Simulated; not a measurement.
# Bands by layer and vacuum level of monolayer SnO, part 2 of 4

Wanted: the bands by layer, the work function or ionisation potential, and valence spectra of monolayer SnO. Spin–orbit coupling is left out of the bands unless a step names it.

DFT, PBEsol, plane-wave PAW, default files, scalar-relativistic.

So far, gap on the k-mesh (eV): step 2 (relaxation) 2.54.

**3. Layer-resolved bands, DOS and potential (continued)**

A(k,E), top over k along the path and E. Zero: valence-band maximum.

Ten even steps from '_' (0.01 eV⁻¹) to '@' (1.16 eV⁻¹), each cell a mean:
```
::..::******====--::++++==----::--++++::..::..::==%%@@++====
----::::++******##@@####++**++========--..::====++##++++++**
__..--::::::========++==##++====++++++****++==++**::..::====
____..------..______::****++--............::++**++==::--..__
__..--****::______..------====--..........----....--**::____
++**++::..----::----..____..--++**++++++==::....::--::----::
::..________..::..____________..::------==------::______..::
__________________________________________....______________
____________________________________________________________
____________________________________________________________
______......______________________________................__
----::::::::::::::::::::::::::..::----------::........::::::
==--..____________________..--**++==----::....______________
____......______________..--::....::::::::----::::....______
__________________....::::..________________........________
____....::....__....::..____________________________________
......__________________......__________________....________
::..______..::--::..__________..................__....------
........::::......::..________..........::::..____::::......
____..::::..........::..__......____________..::::..........
__....________________....____________________..____________
::..____________________..__________________________________
```
Columns: k along the path (Å⁻¹) from 0 to 3.19 (not evenly spaced); rows upwards: E (eV) from -6.42 to 6.37.

A(k,E), middle over k along the path and E. Zero: valence-band maximum.

Values in eV⁻¹, 12 rows by 16 columns, each cell a mean:
```
0.61 0.32 0.34 0.22 0.20 0.30 0.40 0.45 0.22 0.17 0.11 0.30 0.37 0.47 0.32 0.19
0.18 0.48 0.21 0.16 0.15 0.21 0.57 0.35 0.23 0.23 0.27 0.30 0.51 0.38 0.13 0.15
0.13 0.33 0.68 0.35 0.24 0.61 0.29 0.18 0.15 0.08 0.07 0.13 0.12 0.41 0.61 0.24
0.24 0.09 0.09 0.45 0.55 0.15 0.04 0.04 0.11 0.16 0.17 0.12 0.10 0.09 0.19 0.55
0.03 0.03 0.04 0.06 0.06 0.04 0.04 0.03 0.04 0.04 0.04 0.04 0.04 0.04 0.04 0.06
0.06 0.11 0.14 0.14 0.15 0.14 0.13 0.11 0.12 0.13 0.10 0.10 0.16 0.17 0.15 0.14
0.47 0.33 0.43 0.76 0.85 0.87 0.91 0.94 0.98 0.94 0.92 0.39 0.21 0.21 0.36 0.79
0.14 0.41 0.58 0.48 0.45 0.30 0.32 0.29 0.60 0.83 0.88 1.35 0.89 0.73 0.74 0.51
0.62 0.89 0.94 0.95 0.93 0.79 0.57 0.74 0.35 0.14 0.14 0.21 0.82 0.82 1.01 0.97
1.55 0.77 0.31 0.35 0.34 0.40 0.67 0.45 0.47 0.55 0.57 0.53 0.54 0.90 0.46 0.31
0.34 0.94 1.35 1.17 1.15 1.17 0.49 0.39 0.37 0.31 0.28 0.35 0.59 0.77 1.06 1.15
0.62 0.26 0.12 0.15 0.16 0.23 0.57 0.08 0.04 0.03 0.03 0.23 0.38 0.15 0.14 0.15
```
Columns: k along the path (Å⁻¹) from 0 to 3.19 (not evenly spaced); rows upwards: E (eV) from -6.42 to 6.37.

Peaks of A(k,E) at the labelled points: for each region the eleven nearest the zero at most, each over 6 % of that point's highest, and the highest may be left out; weight and spread sum the levels within three half widths or 0.3 eV, so near peaks share levels. Peaks of the spectral function, the first 40 of 95 rows:

```
point  weight on  E (eV)  A (1/eV)  weight near the peak  rms spread of levels (eV)
    S      total   -6.28     3.224                     2                      0.001
    S      total      -4     3.495                     2                      0.001
    S      total   -3.38     3.491                     2                      0.001
    S      total   -0.64     3.228                     2                      0.003
    S      total    3.02     3.219                     2                      0.003
    S      total    5.72     3.279                     2                      0.002
    S        top   -6.28     0.578                  0.36                      0.001
    S        top   -4.02     0.428                 0.254                      0.001
    S        top   -3.38     0.216                 0.107                      0.001
    S        top   -0.64     1.017                 0.635                      0.001
    S        top       3     1.207                 0.754                      0.001
    S        top    5.72     0.752                  0.45                      0.001
    S     middle   -6.28     1.673                 1.035                      0.001
    S     middle      -4     2.178                 1.217                      0.001
    S     middle   -3.36     2.766                 1.626                      0.001
    S     middle   -0.64     1.057                 0.648                      0.003
    S     middle    3.02     0.654                 0.401                      0.003
    S     middle    5.72     1.503                 0.934                      0.002
    Γ      total   -5.04     2.243                     2                      0.143
    Γ      total   -4.84     2.268                     2                      0.143
    Γ      total    -3.9     1.793                     1                          0
    Γ      total    -2.7     1.911                     2                      0.256
    Γ      total    -2.2     1.905                     2                      0.256
    Γ      total   -0.84     1.806                     1                          0
    Γ      total   -0.18     1.782                     1                          0
    Γ      total    5.26     4.459                     3                      0.073
    Γ      total    5.94     2.237                     3                      0.456
    Γ        top   -4.82     0.171                 0.125                      0.143
    Γ        top    -3.9     0.647                 0.398                          0
    Γ        top    -2.7     0.099                 0.118                      0.235
    Γ        top    -2.2     0.156                 0.118                      0.235
    Γ        top   -0.18     0.461                 0.282                          0
    Γ        top    2.84     0.533                 0.432                      0.127
    Γ        top    5.28     1.212                 0.788                      0.065
    Γ        top    5.96     0.788                 0.863                      0.413
    Γ     middle   -5.04      1.74                 1.574                      0.143
    Γ     middle   -4.84     1.731                 1.574                      0.143
    Γ     middle    -3.9     0.408                 0.159                          0
    Γ     middle    -2.7     1.562                 1.519                      0.254
    Γ     middle    -2.2     1.286                 1.519                      0.254
```

The DOS has structure finer than the step of the table below, so its rows give means over 1 eV, whole bins alone (the curve runs from -22.5 to 6.11 eV). Peaks (eV: height): total -20.2: 61.8; O 2p -4.8: 2.37, -4.5: 2.11, -4.0: 2.30, -2.4: 2.57; Sn 5s -7.1: 2.12, -6.3: 0.825, -5.6: 0.613, -0.2: 1.07; Sn 5p 3.1: 2.41, 4.1: 1.68, 5.4: 3.09, 5.8: 2.42; O 2s -20.6: 1.37, -17.4: 1.81, -16.9: 1.80, -16.5: 1.37.

The DOS by E, zero at the valence-band maximum; means over each step; values in states/eV/cell:

```
E (eV)   total     O 2p    Sn 5s    Sn 5p     O 2s    Sn 4d
   -21    2.80  0.00222  0.00744   0.0402    0.307     2.45
   -20    17.2   0.0623  0.00993   0.0236    0.111     17.0
   -19   0.301   9.5e-4   0.0417   0.0434    0.192   0.0222
   -18    1.16  0.00829   0.0838    0.173    0.741    0.148
   -17    2.02   0.0101   0.0356    0.218     1.49    0.264
   -16   0.521  0.00111  0.00107   0.0167    0.440   0.0600
   -15       0        0        0        0        0        0
   -14       0        0        0        0        0        0
   -13       0        0        0        0        0        0
   -12       0        0        0        0        0        0
   -11       0        0        0        0        0        0
   -10       0        0        0        0        0        0
    -9  3.7e-4   1.9e-4   1.6e-4   2.4e-5        0        0
    -8   0.503    0.257    0.215   0.0220  0.00581  0.00166
    -7    1.97    0.960    0.931   0.0364   0.0336  0.00561
    -6   0.815    0.378    0.363  0.00864   0.0589  0.00175
    -5    2.29     1.49    0.267    0.435   0.0614   0.0140
    -4    2.34     1.65    0.183    0.431   0.0471   0.0116
    -3    1.98     1.64   0.0360    0.240   0.0257   0.0123
    -2    1.83     1.40    0.147    0.230   0.0256  0.00912
    -1    2.64     1.38    0.599    0.616   0.0142  0.00357
     0    1.63    0.690    0.430    0.496   8.0e-4  0.00128
     1       0        0        0        0        0        0
     2  0.0407  0.00101  0.00186   0.0318  0.00386        0
     3    2.40    0.248    0.116     1.67    0.193  0.00208
     4    1.92    0.272    0.148     1.21   0.0982  0.00190
     5    2.92    0.401    0.117     1.81   0.0508  0.00230
```

Sums over each group's atoms; a table of it gives point samples, which can step over narrow peaks. Table of DOS of the group by E, zero at the valence-band maximum; 7 of 8 lines; values in states/eV:

```
E (eV)  layer 2: O 2p  layer 1: Sn 5s  layer 3: Sn 5s  layer 1: Sn 5p  layer 3: Sn 5p  layer 2: O 2s  layer 3: Sn 4d
   -22              0               0               0               0               0              0               0
   -21         1.9e-4          1.6e-4          1.7e-4         0.00197         0.00197         0.0345           0.126
   -20         0.0426          8.2e-4          8.1e-4         0.00258         0.00253        0.00759            8.91
   -19         2.8e-4          0.0133          0.0134          0.0120          0.0120          0.113         0.00463
   -18        0.00810          0.0367          0.0368          0.0780          0.0781          0.664          0.0689
   -17        0.00986          0.0141          0.0141           0.111           0.111           1.51           0.131
   -16         1.6e-4          3.1e-5          3.1e-5         0.00115         0.00116          0.195          0.0125
   -15              0               0               0               0               0              0               0
   -14              0               0               0               0               0              0               0
   -13              0               0               0               0               0              0               0
   -12              0               0               0               0               0              0               0
   -11              0               0               0               0               0              0               0
   -10              0               0               0               0               0              0               0
    -9              0               0               0               0               0              0               0
    -8          0.318           0.130           0.130          0.0164          0.0165        0.00412          9.8e-4
    -7           1.55           0.789           0.787          0.0305          0.0305         0.0474         0.00470
    -6          0.250           0.103           0.102         0.00247         0.00247         0.0348          5.8e-4
    -5           1.75          0.0826          0.0829           0.278           0.278         0.0384         0.00900
    -4           2.07           0.169           0.169           0.265           0.265         0.0809         0.00778
    -3           1.49         0.00503         0.00502           0.105           0.105         0.0255         0.00550
    -2           1.10          0.0714          0.0711           0.103           0.103         0.0258         0.00345
    -1           1.24           0.276           0.270           0.266           0.261        0.00666         0.00154
     0          0.849           0.259           0.261           0.332           0.333         5.3e-4          7.0e-4
     1              0               0               0               0               0              0               0
     2              0               0               0          5.2e-6          5.2e-6              0               0
     3          0.318          0.0454          0.0455            1.07            1.05          0.258         0.00135
     4          0.271           0.104           0.104           0.598           0.593         0.0727          8.6e-4
     5          0.425          0.0495          0.0491           0.865           0.859         0.0704         0.00125
```

Simulated valence spectra by photon energy, shown to 13 eV, since a deeper line would dwarf them at some energies; the 100 % can be that line's tail at the edge; this run's widths, added to any smearing of the DOS itself: Gaussian 0.15 eV, Lorentzian 0.05 eV plus 0.03 an eV of depth. Table of intensity by binding energy, zero at the valence-band maximum; values in % of the maximum within 13 eV:

```
binding energy (eV)  21.2 eV  100 eV  1486.7 eV  5414.7 eV
               -1.0    0.916    1.09       2.41       1.18
               -0.5     1.79    1.92       3.43       2.12
                0.0     43.1    39.7       54.8       53.9
                0.5     72.7    69.6       80.1       79.3
                1.0     63.9    61.9       60.6       57.8
                1.5     51.7    50.5       41.4       35.6
                2.0     57.3    57.3       29.2       19.7
                2.5     91.4    91.2       36.3       20.8
                3.0     71.7    71.0       26.1       12.2
                3.5     81.0    79.2       33.0       17.6
                4.0     89.7    89.6       55.5       39.7
                4.5     84.2    83.1       51.3       35.6
                5.0     76.6    75.6       49.9       34.9
                5.5     28.2    32.7       38.5       33.8
                6.0     17.4    20.9       27.9       25.2
                6.5     23.8    28.3       39.0       37.8
                7.0     51.5    58.8       80.9       85.9
                7.5     25.9    29.3       39.9       39.9
                8.0     13.1    14.9       21.9       19.8
                8.5     3.68    4.67       10.1       6.52
                9.0     1.38    2.24       7.66       3.44
                9.5    0.847    1.74       7.57       2.88
               10.0    0.600    1.56       7.95       2.75
               10.5    0.457    1.51       8.58       2.79
               11.0    0.364    1.54       9.42       2.95
               11.5        -    1.63       10.5       3.20
               12.0        -    1.77       11.8       3.54
               12.5        -    1.98       13.4       3.98
```

Maxima picked by a test of local sharpness, so broad peaks and shoulders can be missing; peaks within 0.45 eV of a curve's cut are left out. Valence peaks, by row, the first 40 of 46 rows:

```
photon energy (eV)  binding energy (eV)  height (% of the maximum within 13 eV)  main shell  its share (%)
              21.2                7.068                                   54.67        O 2p           98.6
              21.2                6.268                                   26.19        O 2p          98.63
              21.2                4.768                                   89.75        O 2p          93.08
              21.2                4.018                                   91.01        O 2p          93.84
              21.2                3.468                                   81.61        O 2p          95.15
              21.2                2.768                                   84.26        O 2p          96.87
              21.2                2.368                                     100        O 2p          97.26
              21.2                1.318                                   63.35        O 2p          88.15
              21.2               0.7179                                   86.96        O 2p          91.63
              21.2               0.1679                                   78.28        O 2p          83.76
               100                20.22                                   535.2       Sn 4d          97.59
               100                17.02                                   65.55        O 2s          78.14
               100                7.068                                   62.16        O 2p          86.21
               100                6.268                                   31.73        O 2p          80.93
               100                4.768                                   90.43        O 2p          91.85
               100                4.068                                   91.22        O 2p           92.8
               100                3.468                                   79.87        O 2p          96.66
               100                2.768                                   83.62        O 2p          97.04
               100                2.368                                     100        O 2p          96.69
               100                1.318                                   61.17        O 2p          90.75
               100               0.7179                                   84.42        O 2p          93.83
               100               0.1679                                    72.2        O 2p          90.28
              1487                20.22                                    5269       Sn 4d          99.55
              1487                17.32                                   257.5       Sn 4d          57.83
              1487                7.068                                    85.4       Sn 5s          78.74
              1487                6.268                                    43.7       Sn 5s          67.06
              1487                5.518                                   39.08       Sn 5s          56.46
              1487                4.768                                   65.57       Sn 5s          32.38
              1487                4.118                                    60.4       Sn 5s          32.89
              1487                3.518                                   33.14       Sn 5p          36.47
              1487                2.418                                   38.01        O 2p          30.18
              1487                1.268                                   70.19       Sn 5s          50.93
              1487               0.5679                                   82.41       Sn 5s          53.71
              1487               0.1679                                     100       Sn 5s          51.86
              5415                20.22                                    1433       Sn 4d          99.28
              5415                17.32                                   87.35       Sn 4d          46.23
              5415                7.068                                   91.14       Sn 5s          94.19
              5415                6.268                                   41.96       Sn 5s          89.16
              5415                5.518                                   34.55       Sn 5s          81.53
              5415                4.768                                   49.05       Sn 5s          55.26
```

From the valence-band maximum. Table of planar mean, electrostatic potential by z:

```
z (Å)  planar mean, electrostatic potential (eV)
  0.0                                       5.36
  0.5                                       5.36
  1.0                                       5.37
  1.5                                       5.37
  2.0                                       5.37
  2.5                                       5.37
  3.0                                       5.37
  3.5                                       5.37
  4.0                                       5.36
  4.5                                       5.36
  5.0                                       5.33
  5.5                                       5.22
  6.0                                       4.83
  6.5                                       3.49
  7.0                                     -0.341
  7.5                                     -0.175
  8.0                                     -0.673
  8.5                                      -5.72
  9.0                                      -7.26
  9.5                                      -3.06
 10.0                                      0.241
 10.5                                      -1.02
 11.0                                       1.57
 11.5                                       4.30
 12.0                                       5.07
 12.5                                       5.28
 13.0                                       5.34
 13.5                                       5.36
 14.0                                       5.36
 14.5                                       5.36
 15.0                                       5.36
 15.5                                       5.36
 16.0                                       5.36
 16.5                                       5.36
 17.0                                       5.36
 17.5                                       5.36
```

Cost of the run (SCF, states at listed k-points and DOS, PBEsol, SnO, 4 atoms, k-mesh 8×8×1, cutoff 420 eV): 9.8 s of wall time on 4 threads of Arm Neoverse V2, shared host.

(Continued in part 3 of 4.)

[Logs are printed without paths, hosts, clocks, repeated set-up lines and the standing remarks that a program may print on its own settings, such as how far it seeks lower states.]

[Hosts, paths, dates, database ids (printed as entryN), source tags and the programs' standing remarks are cut or masked in the printed files.]

[Maps of the electrostatic potential energy from the program leave out the sawtooth potential of an applied field or a dipole correction, so their vacuum need not be flat; work functions include it.]
